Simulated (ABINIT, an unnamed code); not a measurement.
# Do two plane-wave codes agree on BAs (F-43m)?, part 2 of 2

Wanted: a cross-check of GW on BAs (F-43m) between programs and kinds of potentials.

ABINIT 10.8.3.22 (patched build) and the unnamed code; LDA and many-body steps on it, plane waves. Known limits of the many-body steps: not at the basis limit; exchange with frozen shells missing; no spin-orbit coupling; coarse k mesh.

So far. Step 3 (Screening, 4×4×4 mesh, 42 bands, screening to 141.5 eV): Local fields lower ε∞ by 9 %. On a Γ-centred mesh this coarse the value itself is usually too large, while a short band sum pulls it down. Step 4 (ABINIT, norm-conserving, Godby-Needs plasmon pole): The gap on the mesh goes from 1.35 eV to 2.28 eV, a correction of +0.93 eV.

### Step 6. ABINIT, norm-conserving, contour deformation

This step: G0W0 on LDA, plane waves, norm-conserving pseudopotentials.

run.abi

```
acell 3*1.0 Angstrom
rprim 
  -0.000000000000 2.388500000000 2.388500000000
  2.388500000000 -0.000000000000 2.388500000000
  2.388500000000 2.388500000000 -0.000000000000
ntypat 2
znucl 5 33
natom 2
typat 1 2
xred 
  0.000000000000 0.000000000000 0.000000000000
  0.250000000000 0.250000000000 0.250000000000
pp_dirpath "pseudos"
pseudos "B.upf, As.upf"
ecut 34
ngkpt 4 4 4
nshiftk 1
shiftk 0 0 0
kptopt 1
chksymbreak 0
istwfk *1
occopt 1
irdwfk 1
optdriver 4
nband 42
gwcalctyp 2
ecutsigx 34
symsigma 1
nkptgw 2
kptgw 
  0.0000000000 0.0000000000 0.0000000000
  0.5000000000 0.5000000000 0.0000000000
bdgw 
  7 12
  8 11
ecuteps 5.2
irdscr 1
indata_prefix "in"
outdata_prefix "out"
tmpdata_prefix "tmp"
```

Launch:

```
$ abinit run.abi > log
```

Numbers of over 12 decimals in the logs are rounded to 6 here.

Log:

```text
.Version 10.8.3.22 of ABINIT. v10.8.2 released Aug 2026.

 Symmetries : space group F-4 3 m (#216); Bravais cF (face-center cubic)
[... echo of the input left out ...]
== DATASET  1 ==================================================================
-   mpi_nproc: 1, omp_nthreads: -1 (-1 if OMP is not activated)

--- !DatasetInfo
iteration_state: {dtset: 1, }
dimensions: {natom: 2, nkpt: 8, mband: 42, nsppol: 1, nspinor: 1, nspden: 1, mpw: 1807, }
cutoff_energies: {ecut:  34.0, pawecutdg:  -1.0, }
electrons: {nelect:   1.80000000E+01, charge:   0.00000000E+00, occopt:   1.00000000E+00, tsmear:   1.00000000E-02, }

 SIGMA: Calculation of the GW corrections

 Based on a program developped by R.W. Godby, V. Olevano, G. Onida, and L. Reining.
 Incorporated in ABINIT by V. Olevano, G.-M. Rignanese, and M. Torrent.
.Using double precision arithmetic ; gwpc =  8

[... cell and pseudopotentials left out ...]
--------------------------------------------------------------------------------

 ==== K-mesh for the wavefunctions ====
 Number of points in the irreducible wedge :     8
[... list of points left out ...]
 Together with 24 symmetry operations and time-reversal symmetry
 yields    64 points in the full Brillouin Zone.

 ==== Q-mesh for screening function ====
 Number of points in the irreducible wedge :     8
[... list of points left out ...]
 Together with 24 symmetry operations and time-reversal symmetry
 yields    64 points in the full Brillouin Zone.

 vcoul_init : cutoff-mode = AUXILIARY_FUNCTION
 q-points for optical limit:   1
     1)      0.000010    0.000020    0.000030
 setmesh: FFT mesh size selected  =    36x   36x   36
          total number of points  =        46656

 Number of electrons calculated from density =   18.0000; Expected =   18.0000
[...]
number of omega for Sigma on real axis              0
 max omega for Sigma on real axis  [eV]           0.00
 zcut for avoiding poles [eV]                     0.10

 EPSILON^-1 parameters (SCR file):
 dimension of the eps^-1 matrix on file            113
 dimension of the eps^-1 matrix used               113
 number of plane-waves for wavefunctions          1807
 number of bands                                    42
 number of q-points in IBZ                           8
 number of frequencies                              24
 number of real frequencies                         16
 number of imag frequencies                          8

 matrix elements of self-energy operator (all in [eV])

 Perturbative Calculation

--- !SelfEnergy_ee
iteration_state: {dtset: 1, }
kpoint     : [   0.000,    0.000,    0.000, ]
spin       : 1
KS_gap     :    3.265
QP_gap     :    4.101
Delta_QP_KS:    0.836
data: !SigmaeeData |
     Band     E0 <VxcDFT>   SigX SigC(E0)      Z dSigC/dE  Sig(E)    E-E0       E
        7   6.440 -13.886 -15.788   1.551   0.793  -0.261 -14.165  -0.279   6.161
        7   0.000   0.000   0.000   0.000   0.000   0.000   0.000   0.000   0.000
        8   6.440 -13.886 -15.788   1.551   0.793  -0.261 -14.165  -0.279   6.161
[...]
--- !SelfEnergy_ee
iteration_state: {dtset: 1, }
kpoint     : [   0.500,    0.500,    0.000, ]
spin       : 1
KS_gap     :    5.421
QP_gap     :    6.586
Delta_QP_KS:    1.166
data: !SigmaeeData |
     Band     E0 <VxcDFT>   SigX SigC(E0)      Z dSigC/dE  Sig(E)    E-E0       E
[...]
11   7.889 -11.104  -6.492  -3.896   0.803  -0.245 -10.529   0.574   8.464
       11   0.000   0.000   0.000   0.000   0.000   0.000   0.000   0.000   0.000

== END DATASET(S) ==============================================================
================================================================================

 -outvars: echo values of variables after computation  --------
           etotal      0.0000000000E+00
            nband          42
             nkpt           8
          spgroup         216
 [... the other variables as echoed above ...]

 Calculation completed.
```

This step gave:

- G0W0 gap on the points computed: 2.271 eV
- starting gap on the mesh: 1.352 eV
- k of the valence top: 0, 0, 0
- k of the conduction bottom: 0.5, 0.5, 0
- Z at the valence top: 0.793
- Z at the conduction bottom: 0.808
- least direct G0W0 gap on the computed points: 4.101 eV

Against G0W0 in ABINIT (4×4×4 mesh, 42 bands, screening to 141.5 eV, Godby-Needs plasmon pole), the gap moves by −0.011 eV.

### Step 7. The unnamed code, norm-conserving, Godby-Needs plasmon pole

This step: unnamed code; G0W0 on LDA, plane waves, norm-conserving pseudopotentials.

Now the one-shot GW correction: screening in the RPA, then the self-energy of the levels asked for.

input.yaml

```yaml
crystal:
  lattice:
    - [0.0, 2.3885, 2.3885]
    - [2.3885, 0.0, 2.3885]
    - [2.3885, 2.3885, 0.0]
  atoms:
    - { symbol: B, position: [0.0, 0.0, 0.0] }
    - { symbol: As, position: [0.25, 0.25, 0.25] }
kpoints:
  mp_grid: { grid: [4, 4, 4] }
hamiltonian:
  xc: lda
  pseudopotentials: { kind: nc, accuracy: standard }
scf:
  occupations: { method: fixed }
gw:
  n_empty_bands: 33
  ecut_chi: 141.5
  qp_bands: [v2, c2]
  qp_kpoints: [[0.0, 0.0, 0.0], [0.5, 0.5, 0.0]]
  screening: { model: godby_needs }
  pair_densities: pseudo
  plasmon_pole_fit_frequency: 30.178
basis:
  ecutwfc: 925.19
```

Launch:

```
$ dft run input.yaml --threads 1 --pin off --max-ram 1382MiB --backend cpu --events-out ev --progress --plain --runs-dir out
```

Log:

```text
Warning: basis.ecutwfc = 925.19 eV is below the records' recommended 1088.45545 eV, and the density's cutoff is lower with it unless basis.ecutrho_ratio is high enough to keep the records' density cutoff: compare with a run at a higher cutoff
Engine: dft, aarch64-unknown-linux-gnu
Pseudopotentials: kind: nc
Pseudopotential: B, nc, valence charge 3, recommended cutoff 1034.032677 eV (normal), B.nc.paw (PseudoDojo's, or run here from an input of PseudoDojo's; its table is named by hamiltonian.pseudopotentials.accuracy)
Pseudopotential: As, nc, valence charge 15, recommended cutoff 1088.45545 eV (normal), As.nc.paw (PseudoDojo's, or run here from an input of PseudoDojo's; its table is named by hamiltonian.pseudopotentials.accuracy)
Functional definition: SPW92
  exchange = slater_x
  correlation = pw_c
Crystal: 2 atoms, lattice volume = 27.252 Å³
Basis set: ecut = 925.19 eV, 1807 PW (Γ)
Bands: 13, of which v1, the nominal top of the filled ones, is band 9 counted from 1 (8 counted from 0)
Symmetry: 24 space group operations
Space group: F-43m (ITA 216), of the structure as read, at distance tolerance 3.0e-5 Å
k-points: 8 of 64 (time reversal used)
Non-local potential: B, projectors of the file, l = 0: 2, l = 1: 2
Non-local potential: As, projectors of the file, l = 0: 2, l = 1: 2, l = 2: 2
Initial density: superposition of atomic densities (chi_scale 0.1, normalization cell, long waves kept (reshape's long-wave potential 0.00 eV rms))
Initial wavefunctions: pseudopotential atomic-orbital guess
Functional: x = slater, c = lda
SCF iter   1: F=—  HF=-2964.669624 eV  |F-HF|=—  |Δ(HF+E_count)|=         —  Δρ=8.17e-2  dr2=2.37e0  ethr=3.10e-3  ⟨swp⟩=4.2  Hψ=539  notcnv=0  defer=11
preconditioner: auto → none  [insulator: Δε(μ)=2.002 eV  Ē_g=12.331 eV  n_scr=8 (ndim 8)  ℏωp=20.1 eV  f_vac=0.000  ε∞_Penn≈3.7]
SCF iter   2: F=—  HF=-2963.941820 eV  |F-HF|=—  |Δ(HF+E_count)|=   7.28e-1  Δρ=2.78e-2  dr2=1.88e-1  ethr=3.10e-3  ⟨swp⟩=3.0  Hψ=235  notcnv=0  defer=13
SCF iter   3: F=—  HF=-2963.891388 eV  |F-HF|=—  |Δ(HF+E_count)|=   5.04e-2  Δρ=1.16e-2  dr2=2.35e-2  ethr=1.05e-3  ⟨swp⟩=2.6  Hψ=150  notcnv=0  defer=13
SCF iter   4: F=—  HF=-2963.886023 eV  |F-HF|=—  |Δ(HF+E_count)|=   5.37e-3  Δρ=3.23e-3  dr2=1.80e-3  ethr=1.30e-4  ⟨swp⟩=1.9  Hψ=136  notcnv=0  defer=13
SCF iter   5: F=—  HF=-2963.885692 eV  |F-HF|=—  |Δ(HF+E_count)|=   3.31e-4  Δρ=3.80e-4  dr2=1.92e-5  ethr=9.98e-6  ⟨swp⟩=2.4  Hψ=158  notcnv=0  defer=13
SCF iter   6: F=—  HF=-2963.885694 eV  |F-HF|=—  |Δ(HF+E_count)|=   1.91e-6  Δρ=6.28e-5  dr2=5.47e-7  ethr=1.07e-7  ⟨swp⟩=2.0  Hψ=173  notcnv=0  defer=6
SCF iter   7: F=-2963.885694 eV  HF=-2963.885694 eV  |F-HF|=1.27e-8  |Δ(HF+E_count)|=   1.55e-7  Δρ=1.38e-5  dr2=2.76e-8  ethr=5.56e-10  ⟨swp⟩=5.6  Hψ=468  notcnv=0
SCF 1 converged in 7 iterations: F = -2963.885694 eV  dr2 = 2.76e-8
NSCF: frozen V_eff on 8 k-points
G₀W₀ screening: q 1/8
[... further progress lines ...]
NSCF: frozen V_eff on 1 k-points
SCF converged after 7 iterations
Free energy (F): -2963.885694 eV
Harris-Foulkes:  -2963.885694 eV  (|F-HF|=1.27e-8)
Internal energy: -2963.885694 eV  (E = F + TS)
E sigma→0 (E₀):  -2963.885694 eV
Fermi energy:    11.101231 eV
--- Per-component energies (eV) ---
  E_band       = -212.455242
  E_kinetic    = 2125.899161
  E_local      = -2141.314352  (includes V_loc(G=0)·N_el)
  E_nonlocal   = -1383.249447
  E_hartree    = 830.479187
  E_xc         = -669.925245
  E_vxc        = -474.748795  (∫ρ·V_xc dr)
  E_ewald      = -1725.774997
  E_smearing   = -0.000000  (= −TS)
  E_closure    = 0.000000  (closes the sum)
  Σ components = -2963.885694   (vs F -2963.885694, Δ=0.00e0)
--- Band table (eV; the first three rows and the last of 8) ---
  k-point 0: bands = [... 5 lower, -4.3068, 11.1012, 11.1012, 11.1012, 14.3492, 14.3492, 14.3492, 15.7479]
  k-point 1: bands = [... 5 lower, -3.3098, 6.1704, 9.9532, 9.9532, 14.1336, 15.7263, 15.7263, 18.9189]
  k-point 2: bands = [... 5 lower, -1.4582, 2.3415, 9.2830, 9.2830, 13.7728, 15.8645, 15.8645, 19.8251]
  k-point 7: bands = [... 5 lower, -0.0315, 3.1699, 5.5881, 5.8862, 16.3066, 16.9621, 17.7997, 18.1500]
--- G₀W₀: ω_p = 30.1780 eV, 64 q-points, 33 empty bands' worth ---
  eigenvalues of the whole cell's RPA ε∞ on this k-mesh (on a slab, of 1 + 4πα/V) = 14.2047, 14.2047, 14.2047; static W/v taken at q = 0 is 0.070399
  GN-PPA: 260688/684627 pairs with Re ω̃² < 0 across q-mesh
  bands read: the sum over 42 bands ends inside a degenerate multiplet in 2 slots, whose members it reads at an even weight; the widest, k=0: bands 42 to 44 (counted from 1) at 1/3 each
    ik  band        ε_KS         Σx   Σc(E_QP)       V_xc       Z   E_QP_lin       E_QP  E_QP is
     0     8     11.1012   -15.9229     1.6699   -13.8819  0.8035    10.7296    10.7301  root
     0     9     11.1012   -15.9229     1.6699   -13.8819  0.8035    10.7296    10.7301  root
     0    10     14.3492    -8.2742    -4.0587   -12.8191  0.7559    14.8045    14.8354  root
     0    11     14.3492    -8.2742    -4.0587   -12.8191  0.7559    14.8045    14.8354  root
     6     8      7.0216   -16.5781     3.0174   -12.9029  0.7839     6.3687     6.3638  root
     6     9      7.0216   -16.5781     3.0174   -12.9029  0.7839     6.3687     6.3638  root
     6    10     12.4283    -6.6273    -4.1570   -11.3550  0.8177    13.0006    12.9990  root
     6    11     12.5250    -6.5075    -4.1310   -11.1035  0.8140    12.9910    12.9899  root
```

Run time: 4.7 s. Hardware: 1 thread; peak memory 0.26 GiB.

Numbers from this step:

```yaml
g0w0_gap_on_the_points_computed: 2.260 eV
starting_gap_on_the_mesh: 1.327 eV
z_at_the_valence_top: 0.8035
z_at_the_conduction_bottom: 0.8140
k_of_the_valence_top: 0, 0, 0
k_of_the_conduction_bottom: 0, -0.5, -0.5
gap_by_the_linearised_equation: 2.261 eV
```

Against G0W0 in ABINIT (4×4×4 mesh, 42 bands, screening to 141.5 eV, Godby-Needs plasmon pole), the gap moves by −0.022 eV.

### Step 8. The unnamed code, PAW, contour deformation

This step: G0W0 on LDA, plane waves, PAW.

input.yaml, the sections that differ from step 7:

```yaml
hamiltonian:
  xc: lda
gw:
  n_empty_bands: 33
  ecut_chi: 141.5
  qp_bands: [v2, c2]
  qp_kpoints: [[0.0, 0.0, 0.0], [0.5, 0.5, 0.0]]
  screening: { model: contour_deformation }
# crystal, kpoints, scf: as in step 7
# basis: removed
```

Log:

```text
[...]
Crystal: 2 atoms, lattice volume = 27.252 Å³
Basis set: ecut = 420 eV, 531 PW (Γ)
Bands: 13, of which v1, the nominal top of the filled ones, is band 9 counted from 1 (8 counted from 0)
Symmetry: 24 space group operations
[...]
k-points: 8 of 64 (time reversal used)
[...]
SCF iter   1: F=—  HF=-4923.344626 eV  |F-HF|=—  |Δ(HF+E_count)|=         —  Δρ=6.80e-3  dr2=1.25e-2  ethr=1.77e-3  ⟨swp⟩=4.4  Hψ=509  notcnv=0  defer=11
[...]
SCF iter   6: F=-4923.339795 eV  HF=-4923.339795 eV  |F-HF|=5.91e-11  |Δ(HF+E_count)|=   1.44e-8  Δρ=1.97e-6  dr2=4.10e-10  ethr=5.56e-10  ⟨swp⟩=3.1  Hψ=351  notcnv=0
SCF 1 converged in 6 iterations: F = -4923.339795 eV  dr2 = 4.10e-10
[...]
NSCF: frozen V_eff on 8 k-points
G₀W₀ screening: q 1/8
[... further progress lines ...]
[...]
SCF converged after 6 iterations
Free energy (F): -4923.339795 eV
[...]
Internal energy: -4923.339795 eV  (E = F + TS)
E sigma→0 (E₀):  -4923.339795 eV
Fermi energy:    10.879959 eV
[...]
--- Band table (eV; the first three rows and the last of 8) ---
  k-point 0: bands = [... 5 lower, -4.5261, 10.8800, 10.8800, 10.8800, 14.1156, 14.1156, 14.1156, 15.5258]
  k-point 1: bands = [... 5 lower, -3.5282, 5.9492, 9.7309, 9.7309, 13.9024, 15.4900, 15.4900, 18.6818]
  k-point 2: bands = [... 5 lower, -1.6747, 2.1209, 9.0607, 9.0607, 13.5423, 15.6225, 15.6225, 19.5734]
  k-point 7: bands = [... 5 lower, -0.2468, 2.9506, 5.3641, 5.6643, 16.0624, 16.7287, 17.5602, 17.9118]
--- G₀W₀: contour deformation, 6 samples at zero and on the imaginary axis and 2 off it, 64 q-points, 33 empty bands' worth ---
[...]
0     8     10.8800   -16.7837     1.4813   -15.3510  0.7936    10.9285    10.9285  root
     0     9     10.8800   -16.7837     1.4813   -15.3510  0.7936    10.9285    10.9285  root
     0    10     14.1156    -9.0069    -4.2770   -14.1394  0.7933    14.9780    14.9712  root
     0    11     14.1156    -9.0069    -4.2770   -14.1394  0.7933    14.9780    14.9712  root
     6     8      6.8000   -17.0145     2.8315   -13.9882  0.7650     6.6043     6.6051  root
     6     9      6.8000   -17.0145     2.8315   -13.9882  0.7650     6.6043     6.6051  root
     6    10     12.1947    -7.4631    -4.1327   -12.2577  0.8082    12.8599    12.8565  root
     6    11     12.2842    -7.7744    -4.0519   -12.2996  0.8033    12.7591    12.7574  root
```

Wall time 3.1 s (1 thread); peak memory 0.26 GiB.

This step gave:

```yaml
g0w0_gap_on_the_points_computed: 1.829 eV
starting_gap_on_the_mesh: 1.315 eV
z_at_the_valence_top: 0.7936
z_at_the_conduction_bottom: 0.8033
k_of_the_valence_top: 0, 0, 0
k_of_the_conduction_bottom: 0, -0.5, -0.5
gap_by_the_linearised_equation: 1.831 eV
```

Against G0W0 in ABINIT (4×4×4 mesh, 42 bands, screening to 141.5 eV, contour deformation), the gap moves by −0.442 eV.

### Step 9. The unnamed code, norm-conserving, contour deformation

This step: G0W0 on LDA, plane waves, norm-conserving pseudopotentials.

input.yaml: that of step 8 with these lines changed.

```diff
@@ -12,2 +12,3 @@
   xc: lda
+  pseudopotentials: { kind: nc, accuracy: standard }
 scf:
@@ -20 +21,4 @@
   screening: { model: contour_deformation }
+  pair_densities: pseudo
+basis:
+  ecutwfc: 925.19
```

Log:

```text
[...]
Crystal: 2 atoms, lattice volume = 27.252 Å³
Basis set: ecut = 925.19 eV, 1807 PW (Γ)
Bands: 13, of which v1, the nominal top of the filled ones, is band 9 counted from 1 (8 counted from 0)
Symmetry: 24 space group operations
[...]
k-points: 8 of 64 (time reversal used)
[...]
0    10     14.3492    -8.2742    -4.0414   -12.8191  0.7942    14.8548    14.8526  root
     0    11     14.3492    -8.2742    -4.0414   -12.8191  0.7942    14.8548    14.8526  root
     6     8      7.0216   -16.5781     3.0981   -12.9029  0.7655     6.4385     6.4444  root
     6     9      7.0216   -16.5781     3.0981   -12.9029  0.7655     6.4385     6.4444  root
     6    10     12.4283    -6.6273    -4.1489   -11.3550  0.8090    13.0096    13.0070  root
     6    11     12.5250    -6.5075    -4.0828   -11.1035  0.8039    13.0402    13.0381  root
[key lines of the parts left out:]
SCF converged after 7 iterations
Free energy (F): -2963.885694 eV
Fermi energy:    11.101231 eV
```

The job ended after 4.9 s (1 thread; peak memory 0.24 GiB).

This step gave:

- G0W0 gap on the points computed: 2.247 eV
- starting gap on the mesh: 1.327 eV
- k of the valence top: 0, 0, 0
- k of the conduction bottom: 0, -0.5, -0.5
- gap by the linearised equation: 2.250 eV

Against G0W0 in ABINIT (4×4×4 mesh, 42 bands, screening to 141.5 eV, contour deformation), the gap moves by −0.024 eV.

### Step 10. Side by side

Times are wall times on the hardware named with each run, good to a factor of about two.

```csv
run,mesh,bands,screening cutoff (eV),DFT gap (eV),gap on the mesh (eV),direct (eV),ε∞ used,time
"ABINIT, norm-conserving, Godby-Needs plasmon pole",4×4×4,42,141.5,1.352,2.282,4.110,14.10,-
"ABINIT, norm-conserving, contour deformation",4×4×4,42,141.5,1.352,2.271,4.101,14.20,-
"unnamed code, norm-conserving, Godby-Needs plasmon pole",4×4×4,42,141.5,1.327,2.260,-,14.20,4.7 s
"unnamed code, PAW, contour deformation",4×4×4,42,141.5,1.315,1.829,-,14.37,3.1 s
"unnamed code, norm-conserving, contour deformation",4×4×4,42,141.5,1.327,2.247,-,14.20,4.9 s
```

### Step 11. Results

| Item | Value |
| --- | --- |
| ABINIT, norm-conserving, Godby-Needs plasmon pole | 2.282 eV |
| ABINIT, norm-conserving, contour deformation | 2.271 eV |
| unnamed code, norm-conserving, Godby-Needs plasmon pole | 2.260 eV |
| unnamed code, PAW, contour deformation | 1.829 eV |
| unnamed code, norm-conserving, contour deformation | 2.247 eV |
| known limits | not at the basis limit; exchange with frozen shells missing; no spin-orbit coupling; coarse k mesh |

What this shows: unnamed code, norm-conserving, Godby-Needs plasmon pole lies −0.022 eV from ABINIT, norm-conserving, Godby-Needs plasmon pole; the starts differ by −0.025 eV and the shifts by +0.002 eV. The unnamed code, PAW, contour deformation lies −0.442 eV from ABINIT, norm-conserving, contour deformation; the starts differ by −0.037 eV and the shifts by −0.405 eV. The unnamed code, norm-conserving, contour deformation lies −0.024 eV from ABINIT, norm-conserving, contour deformation; the starts differ by −0.025 eV and the shifts by +0.0002 eV. Rows with PAW differ in potentials and in the treatment of core-valence exchange; only pairs with norm-conserving files and the same frequency model test the programs themselves. The unnamed code builds its density on the GW mesh itself and its time holds the whole chain; ABINIT read a density from a denser mesh. Bands and cutoff are finite, so the gap is not at the basis limit. The miss can reach some tenths of an eV and take either sign; the mesh is an error of its own. In the G0W0 runs levels were corrected at 2 k points alone, so a gap called «on the mesh» is the least over those, and an edge elsewhere would be missed. A denser mesh or path gives a starting gap of 1.16 eV: the GW mesh misses a band edge, so its gaps are not the fundamental one. The 4×4×4 mesh is coarse for this cell (its supercell is 14 Å along the shortest edge). The RPA ε∞ on it, from the LDA start, is 14.20; such meshes misread the long-range screening, most where the gap is narrow. The norm-conserving file of at least one element keeps a d shell over frozen s and p shells of the same row. Exchange with those shells is missing from the self-energy, an error of 0.3 to 0.9 eV in cases checked, whose sign depends on which edge lies on those atoms. The many-body steps are scalar-relativistic: spin-orbit coupling is not in them.

[Paths, hosts, dates, memory and timing lines, banners, echoed tables and standing remarks are left out of the program output.]

[Logs are printed without paths, hosts, clocks, repeated set-up lines and the standing remarks that a program may print on its own settings, such as how far it seeks lower states.]

[Runs of the session that timed out or met a known fault of the program may be left out.]

[Hosts, paths, dates, database ids (printed as entryN), source tags and the programs' standing remarks are cut or masked in the printed files.]

[G0W0 gaps are taken among the corrected bands and points alone; a level outside them can change the order at an edge.]

[Where the unnamed code stands beside ABINIT at settings called matched, ABINIT's density can come from a denser mesh and the files from another edition; pairs whose starting gaps differed by over 0.03 eV were left out, so agreement reads better than it is.]
